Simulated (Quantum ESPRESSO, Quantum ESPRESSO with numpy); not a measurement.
# Carriers in KCl (Sylvite), part 2 of 2

Wanted: the gap, valleys, effective masses and constant-relaxation-time transport of KCl (Sylvite).

Quantum ESPRESSO 7.5; DFT PBEsol, scalar-relativistic, plane waves, PseudoDojo norm-conserving pseudopotentials.

So far, gap on the ground-state mesh (eV): step 2 (a first look on a coarse mesh) 5.03.

### Step 6. Boltzmann transport at constant relaxation time

Boltzmann transport with one relaxation time: doping only moves the chemical potential, and τ drops out of the Seebeck and Hall coefficients.

This step: DFT PBEsol, scalar-relativistic, plane waves, PseudoDojo norm-conserving pseudopotentials (Quantum ESPRESSO with numpy post-processing).

This step gave:

| Item | Value |
| --- | --- |
| hole density-of-states mass at 300 K | 7.04 m_e, all valleys |
| electron density-of-states mass at 300 K | 0.446 m_e, all valleys; rough where light |
| gap used | 5.027 eV |

Rigid bands, constant relaxation time; rows that the mesh does not resolve are left out; x, y and z agree. Transport, by row, the first 40 of 48 rows:

```
T (K)  doping (cm^-3, + holes)  mu - E_VBM (eV)  S x (uV/K)  sigma/tau x (1/(Ω m s))  kappa_e/tau x (W/(m K s))  S² sigma/tau x (W/(m K² s))  R_H, B along z (cm³/C)  Lorenz number (1e-8 V²/K²)  conductivity mass (m_e)  minority/majority carriers  mean S with tau ~ 1/DOS (uV/K)
  300                 -1.00e21            5.739       -14.6                  4.78e19                    3.49e14                      1.02e10                -0.00622                        2.43                    0.589                    1.80e-97                            -5.5
  300                 -3.00e20            5.371       -31.1                  1.66e19                    1.19e14                      1.60e10                 -0.0208                         2.4                     0.51                    9.20e-91                           -17.1
  300                 -1.00e20            5.196       -61.4                  5.95e18                    4.07e13                      2.24e10                 -0.0624                        2.28                    0.473                    2.40e-87                           -37.8
  300                 -3.00e19            5.098      -123.1                  1.84e18                    1.15e13                      2.78e10                  -0.208                        2.08                    0.461                    3.60e-85                           -89.8
  300                 -1.00e19            5.047      -200.3                  6.17e17                    3.61e12                      2.47e10                  -0.626                        1.95                    0.457                    7.70e-84                          -159.3
  300                 -3.00e18            5.008      -296.9                  1.86e17                    1.05e12                      1.64e10                   -2.09                        1.89                    0.455                    1.20e-82                          -251.5
  300                 -1.00e18            4.977      -389.4                  6.20e16                    3.48e11                       9.40e9                   -6.26                        1.87                    0.454                    1.20e-81                          -342.5
  300                 -1.00e17            4.916      -586.8                  6.20e15                    3.47e10                       2.14e9                   -62.6                        1.86                    0.454                    1.20e-79                          -539.2
  300                  1.00e17           0.2185       941.8                  7.78e14                     4.22e9                       6.90e8                    85.9                        1.81                     3.62                    1.20e-79                           884.5
  300                  1.00e18            0.159       743.3                  7.78e15                    4.22e10                       4.30e9                    8.59                        1.81                     3.62                    1.20e-81                           686.1
  300                  3.00e18           0.1305       648.7                  2.33e16                    1.27e11                       9.82e9                    2.86                        1.81                     3.62                    1.40e-82                           591.5
  300                  1.00e19           0.0993       545.1                  7.77e16                    4.23e11                      2.31e10                   0.859                        1.81                     3.63                    1.20e-83                           487.9
  300                  3.00e19           0.0705       450.8                  2.33e17                    1.27e12                      4.73e10                   0.286                        1.82                     3.63                    1.30e-84                           393.8
  300                  1.00e20           0.0382       348.4                  7.73e17                    4.24e12                      9.38e10                   0.086                        1.83                     3.65                    1.10e-85                           291.7
  300                  3.00e20           0.0063       257.5                  2.29e18                    1.28e13                      1.52e11                  0.0288                        1.87                     3.69                    1.10e-86                           201.7
  300                  1.00e21          -0.0363         166                  7.32e18                    4.34e13                      2.02e11                 0.00874                        1.97                     3.85                    6.40e-88                           111.9
  600                 -1.00e21            5.735       -29.4                  4.76e19                    6.85e14                      4.12e10                -0.00623                         2.4                    0.592                    1.10e-48                           -11.6
  600                 -3.00e20            5.364       -61.2                  1.64e19                    2.26e14                      6.17e10                 -0.0208                        2.29                    0.514                    4.70e-45                           -35.2
  600                 -1.00e20            5.183      -113.7                  5.85e18                    7.35e13                      7.56e10                 -0.0625                        2.09                    0.482                    4.70e-43                           -77.6
  600                 -3.00e19            5.069      -196.8                  1.80e18                    2.09e13                      6.97e10                  -0.208                        1.93                     0.47                    1.40e-41                          -153.9
  600                 -1.00e19            4.996      -284.5                  6.04e17                    6.78e12                      4.89e10                  -0.625                        1.87                    0.467                    1.80e-40                          -238.4
  600                 -3.00e18            4.928      -385.7                  1.82e17                    2.01e12                      2.70e10                   -2.08                        1.85                    0.465                    2.20e-39                          -338.1
  600                 -1.00e18             4.87      -479.6                  6.06e16                    6.69e11                      1.39e10                   -6.25                        1.84                    0.465                    2.00e-38                          -431.6
  600                 -1.00e17             4.75      -677.7                  6.06e15                    6.68e10                       2.78e9                   -62.5                        1.84                    0.465                    2.10e-36                          -629.5
  600                  1.00e17           0.5011        1044                  6.20e14                     6.06e9                       6.76e8                    93.9                        1.63                     4.55                    2.10e-36                           973.7
  600                  1.00e18            0.382       845.6                  6.20e15                    6.06e10                       4.43e9                    9.39                        1.63                     4.55                    2.10e-38                           775.3
  600                  3.00e18           0.3252       750.9                  1.86e16                    1.82e11                      1.05e10                    3.13                        1.63                     4.55                    2.30e-39                           680.7
  600                  1.00e19           0.2629       647.2                  6.20e16                    6.06e11                      2.60e10                   0.939                        1.63                     4.55                    2.10e-40                             577
  600                  3.00e19           0.2059       552.7                  1.86e17                    1.82e12                      5.67e10                   0.313                        1.63                     4.55                    2.30e-41                           482.5
  600                  1.00e20            0.143       449.5                  6.17e17                    6.04e12                      1.25e11                   0.094                        1.63                     4.57                    2.00e-42                           379.2
  600                  3.00e20           0.0844       356.3                  1.84e18                    1.80e13                      2.33e11                  0.0314                        1.64                     4.61                    2.20e-43                             286
  600                  1.00e21            0.016       257.5                  5.93e18                    5.88e13                      3.93e11                  0.0095                        1.65                     4.75                    1.70e-44                             187
  900                 -1.00e21            5.729       -44.1                  4.73e19                    9.96e14                      9.21e10                -0.00624                        2.34                    0.596                    3.00e-32                           -18.2
  900                 -3.00e20            5.353         -89                  1.62e19                    3.18e14                      1.29e11                 -0.0208                        2.17                    0.521                    1.30e-29                           -54.1
  900                 -1.00e20             5.16      -154.6                  5.72e18                    1.03e14                      1.37e11                 -0.0626                           2                    0.492                    4.60e-28                          -111.6
  900                 -3.00e19            5.024      -245.6                  1.76e18                    2.98e13                      1.06e11                  -0.209                        1.89                    0.482                    8.90e-27                          -198.2
  900                 -1.00e19            4.926      -336.3                  5.89e17                    9.80e12                      6.66e10                  -0.626                        1.85                    0.478                    9.40e-26                          -287.2
  900                 -3.00e18            4.828      -438.7                  1.77e17                    2.92e12                      3.41e10                   -2.09                        1.83                    0.477                    1.10e-24                          -388.8
  900                 -1.00e18            4.741      -532.9                  5.91e16                    9.73e11                      1.68e10                   -6.26                        1.83                    0.477                    1.00e-23                          -482.9
  900                 -1.00e17            4.562      -731.2                  5.91e15                    9.72e10                       3.16e9                   -62.6                        1.83                    0.477                    1.00e-21                            -681
```

Mean of the diagonal. Table of Seebeck coefficient by p-type doping:

```
p-type doping (cm^-3)  300 K (μV/K)  600 K (μV/K)  900 K (μV/K)
               1.0e17           942          1044          1098
               1.0e18           743           846           900
               3.0e18           649           751           805
               1.0e19           545           647           701
               3.0e19           451           553           607
               1.0e20           348           450           503
               3.0e20           258           356           409
               1.0e21           166           258           308
```

The density of states has structure finer than the step of the table below, so its rows give means over 0.25 eV, whole bins alone (the curve runs from -1.5 to 6.5 eV). Peaks (eV: height): -0.740: 7.08, -0.340: 21.5.

Density of states against energy, zero at the valence-band maximum; means over each step:

```
energy (eV)  density of states (states/eV/cell)
      -1.25                              2.4e-4
      -1.00                                1.34
      -0.75                                5.33
      -0.50                                4.50
      -0.25                                11.7
       0.00                                1.11
       0.25                                   0
       0.50                                   0
       0.75                                   0
       1.00                                   0
       1.25                                   0
       1.50                                   0
       1.75                                   0
       2.00                                   0
       2.25                                   0
       2.50                                   0
       2.75                                   0
       3.00                                   0
       3.25                                   0
       3.50                                   0
       3.75                                   0
       4.00                                   0
       4.25                                   0
       4.50                                   0
       4.75                                   0
       5.00                              0.0109
       5.25                              0.0650
       5.50                               0.109
       5.75                               0.153
       6.00                               0.202
       6.25                               0.258
```

Settings: bands on 18×18×18 points, 1247 star functions (5 a point), sums on 108×108×108; no shift of the gap.

The thermal density-of-states mass of electrons, 0.45 mₑ, agrees with 0.44 mₑ from the curvature and the valley count.

### Step 7. What came out

```
gap                                                      : 5.027 eV, direct
valence-band maximum                                     : Γ
conduction-band minimum                                  : Γ
electron masses (mₑ)                                     : 0.439, 0.439, 0.439
hole masses along [100], from the top branch down (mₑ)   : 4.99, 4.99, 0.692
hole masses along [111], from the top branch down (mₑ)   : 3.22, 3.22, 0.816
Seebeck coefficient at 300 K, n-type 1e19 cm⁻³ (x, y, z) : -200, -200, -200 µV/K
Seebeck coefficient at 300 K, p-type 1e19 cm⁻³ (x, y, z) : 545, 545, 545 µV/K
```

**Reading.** KCl (Sylvite) has a direct gap of 5.03 eV at this level, from Γ to Γ, with conductivity masses of 0.44 mₑ (from the curvature) for electrons and 3.6 mₑ (thermal average) for holes. The conduction valley is nearly isotropic. The valence top is 3-fold degenerate, so holes have several branches whose masses depend on direction. At 1e20 cm⁻³ and 300 K the power factor over τ is larger for holes, by a factor of 4.2; equal relaxation times are assumed, which favours heavy bands. Between 1e17 and 1e18 cm⁻³ the Seebeck coefficient of holes falls by 198 µV/K, the (k/e) ln 10 = 198 µV/K a decade of a non-degenerate gas. Holes in wide-gap halides tend to trap themselves and hop, and such crystals are hard to dope, so the p-type rows are formal. Semilocal functionals usually give gaps that are too small, and light masses that are too light along with them. Without spin–orbit coupling the valence top is threefold; the coupling would split off one band and change the heavy-hole masses.

Measured cost of this study's runs, whether or not they are used above (Quantum ESPRESSO's pw.x, PBEsol, KCl, 2 atoms, cutoff 74 Ry), all on 4 MPI ranks of AMD EPYC 7R32 (Zen 2), shared host:

| run | k-mesh | dense mesh | runs | wall time |
| --- | --- | --- | --- | --- |
| SCF | 6×6×6 | – | 2 | 5.5 s each |
| states at fixed density | 18×18×18 | 18×18×18 | 1 | 44 s |
| bands at fixed density | – | – | 1 | 22 s |

Each time is that of one step. Some steps read the files of earlier runs, which need not all be listed here.

[Launcher and loader lines and one remark on files are left out of these logs.]

[Logs are printed without paths, hosts, clocks, repeated set-up lines and the standing remarks that a program may print on its own settings, such as how far it seeks lower states.]

[Hosts, paths, dates, database ids (printed as entryN), source tags and the programs' standing remarks are cut or masked in the printed files.]
